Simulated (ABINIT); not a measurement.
# A GW chain in ABINIT: CdSe (F-43m), part 2 of 3

How does a plane-wave GW calculation on CdSe (F-43m) run from the first input to the gap?

ABINIT 10.8.3; PBE and many-body steps on it, plane waves. Known limits of the many-body steps: not at the basis limit; mesh may overstate the screening; no spin-orbit coupling; coarse k mesh.

So far. Step 2 (Ground state): The gap is direct, at Γ.

**3. Bands along the symmetry lines**

Level of this step: DFT, PBE, plane waves, norm-conserving pseudopotentials (ABINIT).

The cheap functional maps the bands first; the places of the edges decide which points the dearer methods must see.

Contents of run.abi:

```
acell 3*1.0 Angstrom
rprim 
  0.000000000000 3.025000000000 3.025000000000
  3.025000000000 0.000000000000 3.025000000000
  3.025000000000 3.025000000000 0.000000000000
ntypat 2
znucl 48 34
natom 2
typat 1 2
xred 
  0.000000000000 0.000000000000 0.000000000000
  0.750000000000 0.750000000000 0.750000000000
pp_dirpath "pseudos"
pseudos "Cd.upf, Se.upf"
ecut 48
iscf -2
irdden 1
kptopt 0
nkpt 50
kpt 
  0.00000000 0.00000000 0.00000000
  -0.06250000 -0.06250000 0.00000000
  -0.12500000 -0.12500000 0.00000000
  -0.18750000 -0.18750000 0.00000000
  -0.25000000 -0.25000000 0.00000000
  -0.31250000 -0.31250000 0.00000000
  -0.37500000 -0.37500000 0.00000000
  -0.43750000 -0.43750000 0.00000000
  -0.50000000 -0.50000000 0.00000000
  -0.48437500 -0.48437500 0.03125000
  -0.46875000 -0.46875000 0.06250000
  -0.45312500 -0.45312500 0.09375000
  -0.43750000 -0.43750000 0.12500000
  -0.42187500 -0.42187500 0.15625000
  -0.40625000 -0.40625000 0.18750000
  -0.39062500 -0.39062500 0.21875000
  -0.37500000 -0.37500000 0.25000000
  -0.37500000 0.00000000 0.37500000
  -0.32812500 0.00000000 0.32812500
  -0.28125000 0.00000000 0.28125000
  -0.23437500 0.00000000 0.23437500
  -0.18750000 0.00000000 0.18750000
  -0.14062500 0.00000000 0.14062500
  -0.09375000 0.00000000 0.09375000
  -0.04687500 0.00000000 0.04687500
  0.00000000 0.00000000 0.00000000
  0.00000000 0.00000000 0.06250000
  0.00000000 0.00000000 0.12500000
  0.00000000 0.00000000 0.18750000
  0.00000000 0.00000000 0.25000000
  0.00000000 0.00000000 0.31250000
  0.00000000 0.00000000 0.37500000
  0.00000000 0.00000000 0.43750000
  -0.00000000 -0.00000000 0.50000000
  -0.06250000 -0.03125000 0.46875000
  -0.12500000 -0.06250000 0.43750000
  -0.18750000 -0.09375000 0.40625000
  -0.25000000 -0.12500000 0.37500000
  -0.31250000 -0.15625000 0.34375000
  -0.37500000 -0.18750000 0.31250000
  -0.43750000 -0.21875000 0.28125000
  -0.50000000 -0.25000000 0.25000000
  -0.50000000 -0.28125000 0.21875000
  -0.50000000 -0.31250000 0.18750000
  -0.50000000 -0.34375000 0.15625000
  -0.50000000 -0.37500000 0.12500000
  -0.50000000 -0.40625000 0.09375000
  -0.50000000 -0.43750000 0.06250000
  -0.50000000 -0.46875000 0.03125000
  -0.50000000 -0.50000000 0.00000000
istwfk *1
nband 29
nbdbuf 2
tolwfr 1e-08
nstep 40
prtwf 0
prtvol 0
indata_prefix "in"
outdata_prefix "out"
tmpdata_prefix "tmp"
```

The run is started by

```console
> OMP_NUM_THREADS=1 mpirun -n 8 abinit run.abi > log
```

Numbers of over 12 decimals in the logs are rounded to 6 here.

Output:

```text
.Version 10.8.3 of ABINIT. v10.8.2 released Aug 2026.

 Symmetries : space group F-4 3 m (#216); Bravais cF (face-center cubic)
[... echo of the input left out ...]
== DATASET  1 ==================================================================
-   mpi_nproc: 8, omp_nthreads: 1 (-1 if OMP is not activated)

--- !DatasetInfo
iteration_state: {dtset: 1, }
dimensions: {natom: 2, nkpt: 50, mband: 29, nsppol: 1, nspinor: 1, nspden: 1, mpw: 5961, }
cutoff_energies: {ecut:  48.0, pawecutdg:  -1.0, }
electrons: {nelect:   4.40000000E+01, charge:   0.00000000E+00, occopt:   1.00000000E+00, tsmear:   1.00000000E-02, }

 Real(R)+Recip(G) space primitive vectors, cartesian coordinates (Bohr,Bohr^-1):
 R(1)=  0.0000000  5.7164215  5.7164215  G(1)= -0.0874673  0.0874673  0.0874673
 R(2)=  5.7164215  0.0000000  5.7164215  G(2)=  0.0874673 -0.0874673  0.0874673
 R(3)=  5.7164215  5.7164215  0.0000000  G(3)=  0.0874673  0.0874673 -0.0874673
 Unit cell volume ucvol=  3.7359644E+02 bohr^3
 Angles (23,13,12)=  6.00000000E+01  6.00000000E+01  6.00000000E+01 degrees

 getcut: wavevector=  0.0000  0.0000  0.0000  ngfft=  54  54  54
         ecut(hartree)=     48.000   => boxcut(ratio)=   2.14248

--- Pseudopotential description ------------------------------------------------
- Cd Generated using ONCVPSP code by D. R. Hamann
- 48.00000  20.00000  171031                  znucl, zion, pspdat
12 -101130 2 -1 1368                          pspcod,pspxc,lmax,lloc,mmax
     nproj     2     2     2
  pspatm : epsatm=   19.67729986
         --- l  ekb(1:nproj) -->
             0   19.509009    1.513170
             1   10.238708    1.182974
             2    0.797507    0.093141
 pspatm: atomic psp has been read  and splines computed

- Se Generated using ONCVPSP code by D. R. Hamann
- 34.00000  24.00000  171031                  znucl, zion, pspdat
12 -101130 2 -1 1214                          pspcod,pspxc,lmax,lloc,mmax
     nproj     2     2     2
  pspatm : epsatm=   25.39064422
         --- l  ekb(1:nproj) -->
[...]
pspatm: atomic psp has been read  and splines computed

--------------------------------------------------------------------------------

================================================================================
 prteigrs : about to open file out_EIG
 Non-SCF case, kpt    1 (  0.00000  0.00000  0.00000), residuals and eigenvalues=
  9.65E-09  2.82E-09  9.07E-09  9.11E-09  9.47E-09  4.56E-09  5.15E-09  7.93E-09
  4.30E-09  6.68E-09  4.94E-09  5.62E-09  5.05E-09  4.44E-09  1.41E-09  7.51E-09
  3.58E-09  4.95E-09  8.39E-09  4.75E-09  1.25E-09  3.04E-09  4.23E-09  3.91E-09
  1.72E-09  2.87E-09  4.30E-09  1.19E-06  1.01E-05
 -7.4242E+00 -5.1997E+00 -5.1997E+00 -5.1997E+00 -3.5526E+00 -2.1212E+00
 -2.1212E+00 -2.1212E+00 -1.5309E+00 -1.5309E+00 -1.5309E+00 -1.5308E+00
 -1.5308E+00 -2.8021E-01 -1.0771E-01 -1.0771E-01 -1.0771E-01 -9.3340E-02
[...]
3.50E-09  8.87E-09  2.54E-09  8.31E-08  5.13E-06
[...]
Non-SCF case, kpt    3 ( -0.12500 -0.12500  0.00000), residuals and eigenvalues=
[...]
Non-SCF case, kpt   49 ( -0.50000 -0.46875  0.03125), residuals and eigenvalues=
[...]
Non-SCF case, kpt   50 ( -0.50000 -0.50000  0.00000), residuals and eigenvalues=
[...]
-1.5308E+00 -2.6145E-01 -1.0053E-01 -9.7635E-02 -9.7635E-02 -9.1081E-02
 -7.9576E-02  3.3463E-02  1.1596E-01  1.1596E-01  3.0050E-01  3.2494E-01
[...]
--- !ResultsGS
iteration_state: {dtset: 1, }
comment   : Summary of ground state results
lattice_vectors:
- [  0.0000000,   5.7164215,   5.7164215, ]
- [  5.7164215,   0.0000000,   5.7164215, ]
- [  5.7164215,   5.7164215,   0.0000000, ]
lattice_lengths: [   8.08424,    8.08424,    8.08424, ]
lattice_angles: [ 60.000,  60.000,  60.000, ] # degrees, (23, 13, 12)
lattice_volume:   3.7359644E+02
convergence: {deltae:  0.000E+00, res2:  0.000E+00, residm:  9.992E-09, diffor:  0.000E+00, }
etotal    :  -5.13470223E+02
entropy   :   0.00000000E+00
fermie    :   1.85907650E-01
cartesian_stress_tensor: null
pressure_GPa: null
xred      :
- [  0.0000E+00,   0.0000E+00,   0.0000E+00, Cd]
- [  7.5000E-01,   7.5000E-01,   7.5000E-01, Se]
cartesian_forces: null
force_length_stats: {min: null, max: null, mean: null, }

 Integrated electronic density in atomic spheres:
 ------------------------------------------------
 Atom  Sphere_radius  Integrated_density
[...]
================================================================================

 ----iterations are completed or convergence reached----

 Mean square residual over all n,k,spin=   49.832E-10; max=  99.915E-10
 reduced coordinates (array xred) for    2 atoms
       0.000000000000      0.000000000000      0.000000000000
       0.750000000000      0.750000000000      0.750000000000

 cartesian coordinates (angstrom) at end:
    1      0.000000     0.000000     0.000000
    2      4.537500     4.537500     4.537500
 length scales=  1.889726125908  1.889726125908  1.889726125908 bohr
              =  1.000000000000  1.000000000000  1.000000000000 angstroms
 prteigrs : about to open file out_EIG
 Eigenvalues (hartree) for nkpt=  50  k points:
 kpt#   1, nband= 29, wtk=  1.00000, kpt=  0.0000  0.0000  0.0000 (reduced coord)
[...]
kpt#   2, nband= 29, wtk=  1.00000, kpt= -0.0625 -0.0625  0.0000 (reduced coord)
[...]
kpt#   3, nband= 29, wtk=  1.00000, kpt= -0.1250 -0.1250  0.0000 (reduced coord)
[...]
kpt#  49, nband= 29, wtk=  1.00000, kpt= -0.5000 -0.4687  0.0313 (reduced coord)
[...]
0.52092    0.55801    0.56575    0.64280    0.67685
 kpt#  50, nband= 29, wtk=  1.00000, kpt= -0.5000 -0.5000  0.0000 (reduced coord)
[...]
-1.53092   -1.53090   -1.53090   -1.53077   -1.53077   -0.26145   -0.10053   -0.09763
  -0.09763   -0.09108   -0.07958    0.03346    0.11596    0.11596    0.30050    0.32494
   0.52287    0.56518    0.56518    0.63979    0.68215

== END DATASET(S) ==============================================================
================================================================================

 -outvars: echo values of variables after computation  --------
            nband          29
             nkpt          50
          spgroup         216
 [... the other variables as echoed above ...]

 Calculation completed.
```

Run time: 28 s. Hardware: 8 MPI ranks of Arm Neoverse V1, shared host; peak memory 0.68 GiB.

This step gave:

```
gap                        : 0.6395 eV
k of the valence top       : 0, 0, 0
k of the conduction bottom : 0, 0, 0
least direct gap           : 0.6395 eV
```

The gap is 0.639 eV, as in the run before at this level.

Electronic bands along the path, in eV, zero at the top of the highest filled band:

```csv
point,band 19,band 20,band 21,band 22,band 23,band 24,band 25,band 26
Γ,-7.60,0.00,0.00,0.00,0.64,5.95,5.95,5.95
halfway,-7.57,-2.59,-1.06,-1.06,3.34,4.22,7.69,7.69
X,-7.22,-4.15,-1.90,-1.90,3.12,3.78,9.17,10.32
halfway,-7.19,-4.13,-2.19,-1.81,3.39,4.16,8.82,9.66
U,-7.13,-4.09,-2.59,-1.56,3.72,5.20,8.30,8.65
jump to K,-7.13,-4.09,-2.59,-1.56,3.72,5.20,8.30,8.65
halfway,-7.56,-2.98,-1.44,-0.44,3.22,5.71,6.35,6.69
Γ,-7.60,0.00,0.00,0.00,0.64,5.95,5.95,5.95
halfway,-7.60,-2.70,-0.41,-0.41,2.33,5.99,6.48,6.48
L,-7.29,-4.48,-0.77,-0.77,2.42,6.46,6.46,7.45
halfway,-7.20,-4.22,-2.03,-1.26,3.91,5.45,6.88,8.06
W,-7.09,-4.06,-2.29,-2.27,5.11,5.22,6.51,7.61
halfway,-7.15,-4.11,-2.10,-2.10,3.86,4.35,8.45,8.47
X,-7.22,-4.15,-1.90,-1.90,3.12,3.78,9.17,10.32
```

**4. Empty states on the mesh, 4×4×4 mesh, 137 bands**

The sums over transitions need many empty states on a uniform mesh; this step solves for them.

Contents of run.abi:

```
acell 3*1.0 Angstrom
rprim 
  0.000000000000 3.025000000000 3.025000000000
  3.025000000000 0.000000000000 3.025000000000
  3.025000000000 3.025000000000 0.000000000000
ntypat 2
znucl 48 34
natom 2
typat 1 2
xred 
  0.000000000000 0.000000000000 0.000000000000
  0.750000000000 0.750000000000 0.750000000000
pp_dirpath "pseudos"
pseudos "Cd.upf, Se.upf"
ecut 48
ngkpt 4 4 4
nshiftk 1
shiftk 0 0 0
kptopt 1
chksymbreak 0
iscf -2
irdden 1
istwfk *1
nband 137
nbdbuf 12
tolwfr 1e-09
nstep 60
prtvol 0
indata_prefix "in"
outdata_prefix "out"
tmpdata_prefix "tmp"
```

Output:

```text
.Version 10.8.3 of ABINIT. v10.8.2 released Aug 2026.

 Symmetries : space group F-4 3 m (#216); Bravais cF (face-center cubic)
[... echo of the input left out ...]
== DATASET  1 ==================================================================
-   mpi_nproc: 8, omp_nthreads: 1 (-1 if OMP is not activated)

--- !DatasetInfo
iteration_state: {dtset: 1, }
dimensions: {natom: 2, nkpt: 8, mband: 137, nsppol: 1, nspinor: 1, nspden: 1, mpw: 5961, }
cutoff_energies: {ecut:  48.0, pawecutdg:  -1.0, }
electrons: {nelect:   4.40000000E+01, charge:   0.00000000E+00, occopt:   1.00000000E+00, tsmear:   1.00000000E-02, }

 Real(R)+Recip(G) space primitive vectors, cartesian coordinates (Bohr,Bohr^-1):
 R(1)=  0.0000000  5.7164215  5.7164215  G(1)= -0.0874673  0.0874673  0.0874673
 R(2)=  5.7164215  0.0000000  5.7164215  G(2)=  0.0874673 -0.0874673  0.0874673
 R(3)=  5.7164215  5.7164215  0.0000000  G(3)=  0.0874673  0.0874673 -0.0874673
 Unit cell volume ucvol=  3.7359644E+02 bohr^3
 Angles (23,13,12)=  6.00000000E+01  6.00000000E+01  6.00000000E+01 degrees

 getcut: wavevector=  0.0000  0.0000  0.0000  ngfft=  54  54  54
         ecut(hartree)=     48.000   => boxcut(ratio)=   2.14248

--- Pseudopotential description ------------------------------------------------
- Cd Generated using ONCVPSP code by D. R. Hamann
- 48.00000  20.00000  171031                  znucl, zion, pspdat
12 -101130 2 -1 1368                          pspcod,pspxc,lmax,lloc,mmax
     nproj     2     2     2
  pspatm : epsatm=   19.67729986
         --- l  ekb(1:nproj) -->
             0   19.509009    1.513170
             1   10.238708    1.182974
             2    0.797507    0.093141
 pspatm: atomic psp has been read  and splines computed

- Se Generated using ONCVPSP code by D. R. Hamann
- 34.00000  24.00000  171031                  znucl, zion, pspdat
12 -101130 2 -1 1214                          pspcod,pspxc,lmax,lloc,mmax
     nproj     2     2     2
  pspatm : epsatm=   25.39064422
         --- l  ekb(1:nproj) -->
[...]
pspatm: atomic psp has been read  and splines computed

--------------------------------------------------------------------------------

================================================================================
 prteigrs : about to open file out_EIG
 Non-SCF case, kpt    1 (  0.00000  0.00000  0.00000), residuals and eigenvalues=
  1.84E-10  2.83E-10  1.87E-10  2.05E-10  2.46E-10  1.59E-10  1.31E-10  1.34E-10
  1.51E-10  9.85E-11  1.21E-10  1.18E-10  1.38E-10  2.99E-10  2.86E-10  7.60E-10
  3.67E-10  2.84E-10  4.64E-10  4.52E-10  2.19E-10  4.15E-10  1.53E-10  3.60E-10
[...]
1.06E-04
 -7.4242E+00 -5.1997E+00 -5.1997E+00 -5.1997E+00 -3.5526E+00 -2.1212E+00
 -2.1212E+00 -2.1212E+00 -1.5309E+00 -1.5309E+00 -1.5309E+00 -1.5308E+00
 -1.5308E+00 -2.8021E-01 -1.0771E-01 -1.0771E-01 -1.0771E-01 -9.3340E-02
[...]
3.0331E+00  3.0331E+00  3.0616E+00  3.0616E+00  3.0616E+00  3.0756E+00
  3.0756E+00  3.1378E+00  3.1378E+00  3.1378E+00  3.1397E+00  3.2093E+00
  3.2093E+00  3.2093E+00  3.3211E+00  3.3212E+00  3.3212E+00
 prteigrs : prtvol=0 or 1, do not print more k-points.

--- !ResultsGS
iteration_state: {dtset: 1, }
comment   : Summary of ground state results
lattice_vectors:
- [  0.0000000,   5.7164215,   5.7164215, ]
- [  5.7164215,   0.0000000,   5.7164215, ]
- [  5.7164215,   5.7164215,   0.0000000, ]
lattice_lengths: [   8.08424,    8.08424,    8.08424, ]
lattice_angles: [ 60.000,  60.000,  60.000, ] # degrees, (23, 13, 12)
lattice_volume:   3.7359644E+02
convergence: {deltae:  0.000E+00, res2:  0.000E+00, residm:  9.898E-10, diffor:  0.000E+00, }
etotal    :  -5.13470223E+02
entropy   :   0.00000000E+00
fermie    :   1.85907650E-01
cartesian_stress_tensor: null
pressure_GPa: null
xred      :
- [  0.0000E+00,   0.0000E+00,   0.0000E+00, Cd]
- [  7.5000E-01,   7.5000E-01,   7.5000E-01, Se]
cartesian_forces: null
force_length_stats: {min: null, max: null, mean: null, }

 Integrated electronic density in atomic spheres:
 ------------------------------------------------
 Atom  Sphere_radius  Integrated_density
[...]
================================================================================

 ----iterations are completed or convergence reached----

 Mean square residual over all n,k,spin=   37.808E-11; max=  98.979E-11
 reduced coordinates (array xred) for    2 atoms
       0.000000000000      0.000000000000      0.000000000000
       0.750000000000      0.750000000000      0.750000000000

 cartesian coordinates (angstrom) at end:
    1      0.000000     0.000000     0.000000
    2      4.537500     4.537500     4.537500
 length scales=  1.889726125908  1.889726125908  1.889726125908 bohr
              =  1.000000000000  1.000000000000  1.000000000000 angstroms
 prteigrs : about to open file out_EIG
 Eigenvalues (hartree) for nkpt=   8  k points:
 kpt#   1, nband=137, wtk=  0.01563, kpt=  0.0000  0.0000  0.0000 (reduced coord)
[...]
3.03313    3.03313    3.06163    3.06163    3.06163    3.07561    3.07561    3.13781
   3.13781    3.13781    3.13971    3.20932    3.20932    3.20932    3.32112    3.32117
   3.32119
 prteigrs : prtvol=0 or 1, do not print more k-points.

== END DATASET(S) ==============================================================
================================================================================

 -outvars: echo values of variables after computation  --------
            nband         137
             nkpt           8
          spgroup         216
 [... the other variables as echoed above ...]

 Calculation completed.
```

The job ended after 32 s (8 MPI ranks; peak memory 0.73 GiB).

Numbers from this step:

* gap: 0.6395 eV
* k of the valence top: 0, 0, 0
* k of the conduction bottom: 0, 0, 0
* least direct gap: 0.6395 eV
* k points computed: 8
* lowest point of the top converged band, above the valence top: 78.2523 eV

On this mesh the gap is 0.639 eV.

**5. Screening, 4×4×4 mesh, 125 bands, screening to 130.6 eV**

The RPA dielectric matrix is built and inverted for each q.

This step: RPA screening on PBE, plane waves, norm-conserving pseudopotentials.

run.abi: that of step 4 with these lines changed.

```diff
@@ -20,10 +20,11 @@
 chksymbreak 0
-iscf -2
-irdden 1
 istwfk *1
-nband 137
-nbdbuf 12
-tolwfr 1e-09
-nstep 60
-prtvol 0
+occopt 1
+irdwfk 1
+optdriver 3
+nband 125
+ecuteps 4.8
+inclvkb 2
+awtr 1
+symchi 1
 indata_prefix "in"
```

Output:

```text
.Version 10.8.3 of ABINIT. v10.8.2 released Aug 2026.

 Symmetries : space group F-4 3 m (#216); Bravais cF (face-center cubic)
[... echo of the input left out ...]
== DATASET  1 ==================================================================
-   mpi_nproc: 8, omp_nthreads: 1 (-1 if OMP is not activated)

--- !DatasetInfo
iteration_state: {dtset: 1, }
dimensions: {natom: 2, nkpt: 8, mband: 125, nsppol: 1, nspinor: 1, nspden: 1, mpw: 5961, }
cutoff_energies: {ecut:  48.0, pawecutdg:  -1.0, }
electrons: {nelect:   4.40000000E+01, charge:   0.00000000E+00, occopt:   1.00000000E+00, tsmear:   1.00000000E-02, }

 SCREENING: Calculation of the susceptibility and dielectric matrices

 Based on a program developped by R.W. Godby, V. Olevano, G. Onida, and L. Reining.
 Incorporated in ABINIT by V. Olevano, G.-M. Rignanese, and M. Torrent.
.Using double precision arithmetic ; gwpc =  8

[... cell and pseudopotentials left out ...]
--------------------------------------------------------------------------------

 ==== K-mesh for the wavefunctions ====
 Number of points in the irreducible wedge :     8
[... list of points left out ...]
 Together with 24 symmetry operations and time-reversal symmetry
 yields    64 points in the full Brillouin Zone.

 ==== Q-mesh for the screening function ====
 Number of points in the irreducible wedge :     8
[... list of points left out ...]
 Together with 24 symmetry operations and time-reversal symmetry
 yields    64 points in the full Brillouin Zone.

 setmesh: FFT mesh size selected  =    36x   36x   36
          total number of points  =        46656

 vcoul_init : cutoff-mode = AUXILIARY_FUNCTION
 q-points for optical limit:   1
     1)      0.000010    0.000020    0.000030

- screening: taking advantage of time-reversal symmetry
- Maximum band index for partially occupied states nbvw = 22
- Remaining bands to be divided among processors   nbcw = 103
- Number of bands treated by each node ~12

 Number of electrons calculated from density =   44.0000; Expected =   44.0000
 average of density, n =  0.117774
 r_s =    1.2656
 omega_plasma =   33.1040 [eV]

 calculating chi0 at frequencies [eV] :
  1    0.000000E+00    0.000000E+00
  2    0.000000E+00    3.310401E+01

--------------------------------------------------------------------------------
  q-point number  1        q = ( 0.000000, 0.000000, 0.000000) [r.l.u.]
--------------------------------------------------------------------------------
[... chi0 elements left out ...]
 For q-point:  0.000010 0.000020 0.000030
  dielectric constant =  36.9212
  dielectric constant without local fields =  38.3241

  Average fulfillment of the sum rule on Im[epsilon] for q-point    1 :     47.13  [%]
[... wings left out ...]
  q-point number  2        q = ( 0.250000, 0.000000, 0.000000) [r.l.u.]
--------------------------------------------------------------------------------
[... chi0 elements left out ...]
  Average fulfillment of the sum rule on Im[epsilon] for q-point    2 :     55.61  [%]

 [... 6 further q-points ...]
```

It took 51 s on 8 MPI ranks; peak memory 2.6 GiB.

Numbers from this step:

| Item | Value |
| --- | --- |
| ε∞ with local fields, on this mesh, along the program's q direction | 36.92 |
| the same without local fields | 38.32 |
| plasma frequency | 33.10 eV |
| plane waves in the screening matrix | 169 |

Local fields lower ε∞ by 4 %.

(Part 2 of 3 ends here.)

[Paths, hosts, dates, memory and timing lines, banners, echoed tables and standing remarks are left out of the program output.]

[Logs are printed without paths, hosts, clocks, repeated set-up lines and the standing remarks that a program may print on its own settings, such as how far it seeks lower states.]

[Runs of the session that timed out or met a known fault of the program may be left out.]

[Hosts, paths, dates, database ids (printed as entryN), source tags and the programs' standing remarks are cut or masked in the printed files.]

[G0W0 gaps are taken among the corrected bands and points alone; a level outside them can change the order at an edge.]

[Where the unnamed code stands beside ABINIT at settings called matched, ABINIT's density can come from a denser mesh and the files from another edition; pairs whose starting gaps differed by over 0.03 eV were left out, so agreement reads better than it is.]
